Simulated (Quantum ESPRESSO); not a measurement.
# BP: pressure against volume, fitted and tested on a withheld row

System: BP, 1 B and 1 P in the cell, space group F-43m. From the study “BP (F-43m): the LO frequency by hand”.

Method: DFT PBE, scalar-relativistic, plane waves, GBRV ultrasoft pseudopotentials (Quantum ESPRESSO 7.5). Settings shared by all rows: cutoff 50 Ry, 12×12×12 k-mesh, fixed occupations, SCF threshold 1.00e-12 Ry.

Each row is one run; the cell is scaled evenly and the fractional positions agree within 0.0002.

Computed values, one withheld (times on 4 MPI ranks of Arm Neoverse V1, shared host):

```
volume (Å³/atom)  pressure (GPa)   time
          11.039           11.28  4.3 s
          11.392            5.24  4.8 s
          11.744            0.02  5.2 s
          12.096               ?  4.5 s
          12.449           -8.41  4.8 s
```

**Question.** Choose a law, fit it, and give the withheld pressure (volume = 12.096 Å³/atom).

**Law.** The bulk modulus is B = −dP/d ln V, and it changes with volume, so the pressure is fitted as a parabola in u = ln(V/11.744). In symbols, P = c0 + c1 u + c2 u², with pressure in GPa.

**Fit.** Least squares on 4 rows gives c0 = 0.012116, c1 = -162.634 and c2 = 312.025.

```
volume (Å³/atom)          u  computed     fit  computed − fit
          11.039  -0.061908     11.28  11.276           0.004
          11.392  -0.030431      5.24   5.250          -0.010
          11.744          0      0.02   0.012           0.008
          12.449   0.058298     -8.41  -8.409          -0.001
```

At V = 11.744, where u = 0, the slope gives B = −dP/d ln V = 163 GPa. The fit crosses zero pressure at u = 7.4e-5, V = 11.74 Å³/atom.

**Prediction.** At volume = 12.096 Å³/atom, u = 0.029532, so the law predicts -4.519 GPa. The computed value is -4.50 GPa, 0.019 above the prediction (0.4 % of it). The row lies between fitted rows, so this is an interpolation.

[Host names and launcher messages were left out of these logs when they were recorded.]

[Logs are printed without paths, hosts, clocks, repeated set-up lines and the standing remarks that a program may print on its own settings, such as how far it seeks lower states.]

[Hosts, paths, dates, database ids (printed as entryN), source tags and the programs' standing remarks are cut or masked in the printed files.]
